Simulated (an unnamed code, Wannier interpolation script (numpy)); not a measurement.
# AlPt: Hall response at cheaper and tighter settings, part 2 of 2

Cheaper and tighter settings are run for AlPt. Which results move, and what do they cost?

unnamed code; PBEsol, plane waves, spinors with spin–orbit coupling; Wannier interpolation.

So far. Step 8 (Self-consistent run, the unnamed code): The run, held to time reversal, converged; its Fermi energy lies at 16.77 eV on this program's zero. Step 8 (Self-consistent run, the unnamed code): Against the run before, the free energy moves by 11 meV an atom.

### Step 9. The Wannier set

Level of this step: PBEsol plane-wave DFT on spinors with spin-orbit coupling, PAW potentials; Wannier functions (unnamed code).

The Wannier step is made anew for this run.

Trial orbitals: Al 3s, Al 3p, Pt 6s, Pt 6p and Pt 5d (26 spinor functions). The windows are counted from the Fermi energy of the run before: outer to 41.3 eV above it, frozen to 4.0 eV.

The input, input.yaml:

```yaml
crystal:
  lattice:
    - [3.091546, 0.0, 0.0]
    - [0.0, 3.091546, 0.0]
    - [0.0, 0.0, 3.091546]
  atoms:
    - { symbol: Al, position: [0.0, 0.0, 0.0] }
    - { symbol: Pt, position: [0.5, 0.5, 0.5] }
kpoints:
  mp_grid: { grid: [9, 9, 9] }
scf:
  occupations: { method: fermi_dirac, width: 0.05 }
  n_extra_bands: 15
  max_iter: 120
hamiltonian:
  xc: pbesol
magnetization:
  noncollinear: true
  spin_orbit: true
checkpoint:
  read: ck
output:
  wannier:
    kmesh: [6, 6, 6]
    projections:
      - { species: Al, l: s, shell: 3 }
      - { species: Al, l: p, shell: 3 }
      - { species: Pt, l: s, shell: 6 }
      - { species: Pt, l: p, shell: 6 }
      - { species: Pt, l: d, shell: 5 }
    seedname: w
    disentanglement: { window: [5.1, 58.09], frozen_window: [5.1, 20.77] }
```

The run is started by

```bash
dft run input.yaml --threads 4 --pin off --max-ram 9216MiB --backend cpu --events-out ev --progress --plain --runs-dir out
```

Numbers of over 12 decimals in the logs are rounded to 6 here.

The log of the run:

```text
[...]
Crystal: 2 atoms, lattice volume = 29.548 Å³
Basis set: ecut = 420 eV, 587 PW (Γ)
Bands: 36, of which v1, the nominal top of the filled ones, is band 21 counted from 1 (20 counted from 0)
Symmetry: 48 space group operations + 48 with time reversal
[...]
k-points: 35 of 729
Projection manifold: j_resolved (fully-relativistic pseudo-atomic orbitals)
[...]
k-point 0: bands = [... 17 lower, 13.9665, 14.7424, 14.7424, 19.9887, 19.9887, 20.9112, 20.9112, 20.9112, ... 11 higher]
  k-point 1: bands = [... 17 lower, 13.9029, 14.6114, 14.6114, 19.3399, 19.3399, 20.7704, 20.7704, 21.3206, ... 11 higher]
  k-point 2: bands = [... 17 lower, 13.6309, 14.4720, 14.4720, 17.5669, 17.5669, 21.7155, 21.7155, 22.3675, ... 11 higher]
  k-point 34: bands = [... 17 lower, 15.2067, 16.9759, 16.9759, 17.7260, 17.7260, 18.4993, 18.4993, 19.1626, ... 11 higher]
[key lines of the parts left out:]
SCF converged after 3 iterations
Magnetization: |M| = 0.0000 μB,  M = (+0.0000, +0.0000, +0.0000) μB
Free energy (F): -12944.104414 eV
Fermi energy:    16.768540 eV
```

Wall time 11 s (4 threads of AMD EPYC 9R14 (Zen 4), shared host); peak memory 0.94 GiB.

The run warns that some states missed the solver's threshold; the test on the path below shows whether that reached the model.

The run wrote the overlaps, projections and energies for the next step.

### Step 10. Interpolation on dense meshes

The script again builds its own model from the overlaps and sums it.

The input, berry.in:

```
seed = w
model = projections
fermi_energy = 16.76856
temperature = 300
threads = 4
electrons = 13
meshes = 30 30 30  66 66 66  102 102 102
reduce_mesh = true
outer_window = 5.1 55.92
frozen_window = 5.1 20.77
subspace_iterations = 15
spread_steps = 150
start = atomic
l_leaves_out = 4  # p shells of the metals
broadening = 0.1
bands_file = bands.tsv
path = 0 0 0  0 0.5 0  0.5 0.5 0  0 0 0  0.5 0.5 0.5  0 0.5 0
check_window = 1.5
```

The run is started by

```bash
python berry.py berry.in
```

The log of the run:

```text
Wannier interpolation of Berry-phase quantities

 bands 76, functions 26, k-points 216 (6 6 6), neighbours 6
 states in the outer window: 56 to 66; frozen: 14 to 18
 subspace: Omega_I = 22.8830 A^2 after 15 iterations; least singular value of the projections 8.76e-02; spread descent 23 steps; share on the trial orbitals 0.9881
 total spread 37.9245 A^2
   n      centre (A)                     spread (A^2)
   1    0.0000    0.0000    0.0000     1.4910
   2    0.0000    0.0000    0.0000     1.4910
   3    0.0000    0.0000    0.0000     1.5704
   4    0.0000    0.0000    0.0000     1.5704
   5    0.0000    0.0000    0.0000     1.5704
   6    0.0000    0.0000    0.0000     1.5704
[...]
sums are averaged over 96 operations of the point group (48 with time reversal)
 Fermi level of the model for 13 electrons at 300 K: 16.8016 eV (+33 meV from the typed one)

 bands on the path within 1.5 eV of the Fermi level: miss against the run's own, r.m.s. 27.3 meV, largest 136 meV (298 levels)
 model ready after 10 s

 anomalous Hall conductivity at the Fermi level (S/cm)
   mesh            T = 0: yz          zx          xy    |  T: yz          zx          xy       seconds   points summed
   30   30   30          0.0         0.0         0.0  |         0.0         0.0         0.0       8.9     27000
   66   66   66          0.0         0.0         0.0  |         0.0         0.0         0.0       3.8     12096
  102  102  102          0.0         0.0         0.0  |         0.0         0.0         0.0      11.7     35640
 mesh 30 30 30: spin Hall z:xy x:yz y:zx     430.0     430.0     430.0; orbital     233.2     233.2     233.2; Nernst   0.000   0.000   0.000
 mesh 66 66 66: spin Hall z:xy x:yz y:zx     418.2     418.2     418.2; orbital     248.0     248.0     248.0; Nernst   0.000   0.000   0.000
 mesh 102 102 102: spin Hall z:xy x:yz y:zx     417.2     417.2     417.2; orbital     249.3     249.3     249.3; Nernst   0.000   0.000   0.000
 largest part removed by the averaging on the shifted mesh 30 30 30 (noise of model and mesh): ahc 0, shc 15, ohc 41

 at the Fermi level, T = 300 K: states below 13.000, density of states 0.715 /eV a cell
[...]
plasma energies xx yy zz (eV):    7.432    7.432    7.432
[...]
spin Hall conductivity ((hbar/e) S/cm); rows current, columns field
   x         0.0        0.0        0.0
             0.0        0.0      417.2
             0.0     -417.2        0.0
   y         0.0        0.0     -417.2
             0.0        0.0        0.0
           417.2        0.0        0.0
   z         0.0      417.2        0.0
          -417.2        0.0        0.0
             0.0        0.0        0.0
 orbital (atom-centred) Hall conductivity ((hbar/e) S/cm); rows current, columns field
   x         0.0        0.0        0.0
             0.0        0.0      249.3
             0.0     -249.3        0.0
   y         0.0        0.0     -249.3
             0.0        0.0        0.0
           249.3        0.0        0.0
   z         0.0      249.3        0.0
          -249.3        0.0        0.0
             0.0        0.0        0.0
[...]
done after 35 s
```

The job ended after 35 s (4 threads; peak memory 0.61 GiB; 1.9 min of CPU time).

Counting electrons on the dense mesh moves the Fermi energy by +33 meV from the typed one; the mesh and smearing of the self-consistent run and the miss of the model all enter. All sums of the script use the moved value.

The model follows the run's bands within 1.5 eV of the Fermi energy to 27 meV r.m.s. and 136 meV at worst, inside the 50 and 400 meV that were set as limits.

On the meshes from coarse to fine the spin Hall component z:xy at 300 K reads 430, 418 and 417 (hbar/e) S/cm. The last step changes it by under 1 %, so at the Fermi energy the sum has settled for this model.

### Step 11. Summary of results

| Item | Value |
| --- | --- |
| comparison | none obtained |

**Reading.** Fewer than two runs gave values that stand (420 eV, SCF 6×6×6, Wannier 4×4×4: the model missed its limits and 420 eV, SCF 7×7×7, Wannier 5×5×5: the model missed its limits), so the series gives no comparison.

[Logs and program files are shortened in this print: banners, set-up blocks, solver, clock and traceback lines can be left out without a mark of their own.]

[Logs are printed without paths, hosts, clocks, repeated set-up lines and the standing remarks that a program may print on its own settings, such as how far it seeks lower states.]

[Hosts, paths, dates, database ids (printed as entryN), source tags and the programs' standing remarks are cut or masked in the printed files.]

[Where a cell is said to come from a database of computed structures, the database is the Materials Project.]

[Lattice constants of own cells that a recipe calls measured were typed without a cited source.]
